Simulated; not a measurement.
## TaC (Fm-3m): energy less the reference against strain, fitted and tested on a withheld row

The database entry behind the starting cell differs from later determinations by our own check (0.1 to 0.3 % short, probably kX units), so it need not match the best structure at ambient conditions.

System: TaC (Fm-3m), 1 C and 1 Ta in the cell. From the study “TaC (Fm-3m) under uniaxial strain along [001]”.

Method: DFT LDA, scalar-relativistic, plane waves, PAW; PAW set soft_1. Settings shared by all rows: cutoff 420 eV, 16×16×16 k-mesh. Spin-orbit coupling is left out, which can matter for the heavy elements here. The runs are without spin polarisation, although the cell has an odd electron count. The PAW files were made for PBE; the program adapts parts of them to the functional of the run, but their partial waves stay those of PBE, an approximation that was not tested in this session. Only the zone centre was solved, so an instability at another wavevector cannot show here.

Stress is positive in compression; energies are extrapolated to zero smearing, and E0 is that at rest; the edges not held and the atoms are relaxed in each cell; all runs use 16×16×16 k points and Methfessel-Paxton smearing of 0.2 eV.

Computed values, one withheld:

```
strain (%)  energy less the reference (meV/atom)
        -4                                 51.07
        -3                                 28.13
        -2                                 12.14
        -1                                  2.93
         0                                  0.00
         1                                  2.74
         2                                     ?
         3                                 22.82
         4                                 38.44
```

Q: Choose a law, fit it, and give the withheld energy less the reference (strain = 2 %).

**Law.** Counted from rest, the energy starts with the square of the strain, and a cubic term holds the first anharmonic part. In symbols, E = c2 x² + c3 x³, x in %, with energy less the reference in meV/atom.

**Fit.** Least squares on 7 rows gives c2 = 2.806 and c3 = -0.098724.

```
strain (%)  computed     fit  computed − fit
        -4     51.07  51.214          -0.144
        -3     28.13  27.920           0.210
        -2     12.14  12.014           0.126
        -1      2.93   2.905           0.025
         1      2.74   2.707           0.033
         3     22.82  22.588           0.232
         4     38.44  38.578          -0.138
```

The cubic term is negative, so stretching costs less than compression of the same size.

**Prediction.** At strain = 2 % the law predicts 10.434 meV/atom. The computed value is 10.61 meV/atom, 0.176 above the prediction. The row lies between fitted rows, so this is an interpolation. The miss is about equal to the rms residual of the fit, 0.149.

Measured cost of this study's runs, whether or not they are used above (LDA, TaC, 2 atoms, k-mesh 16×16×16, cutoff 420 eV), all on 4 threads of Arm Neoverse V1, shared host:

| run | runs | wall time |
| --- | --- | --- |
| cell relaxation | 10 | 2.9 to 6.2 s each |
| DFPT phonons | 9 | 8.4 to 21 s each |

[Logs are printed without paths, hosts, clocks, repeated set-up lines and the standing remarks that a program may print on its own settings, such as how far it seeks lower states.]

[Hosts, paths, dates, database ids (printed as entryN), source tags and the programs' standing remarks are cut or masked in the printed files.]
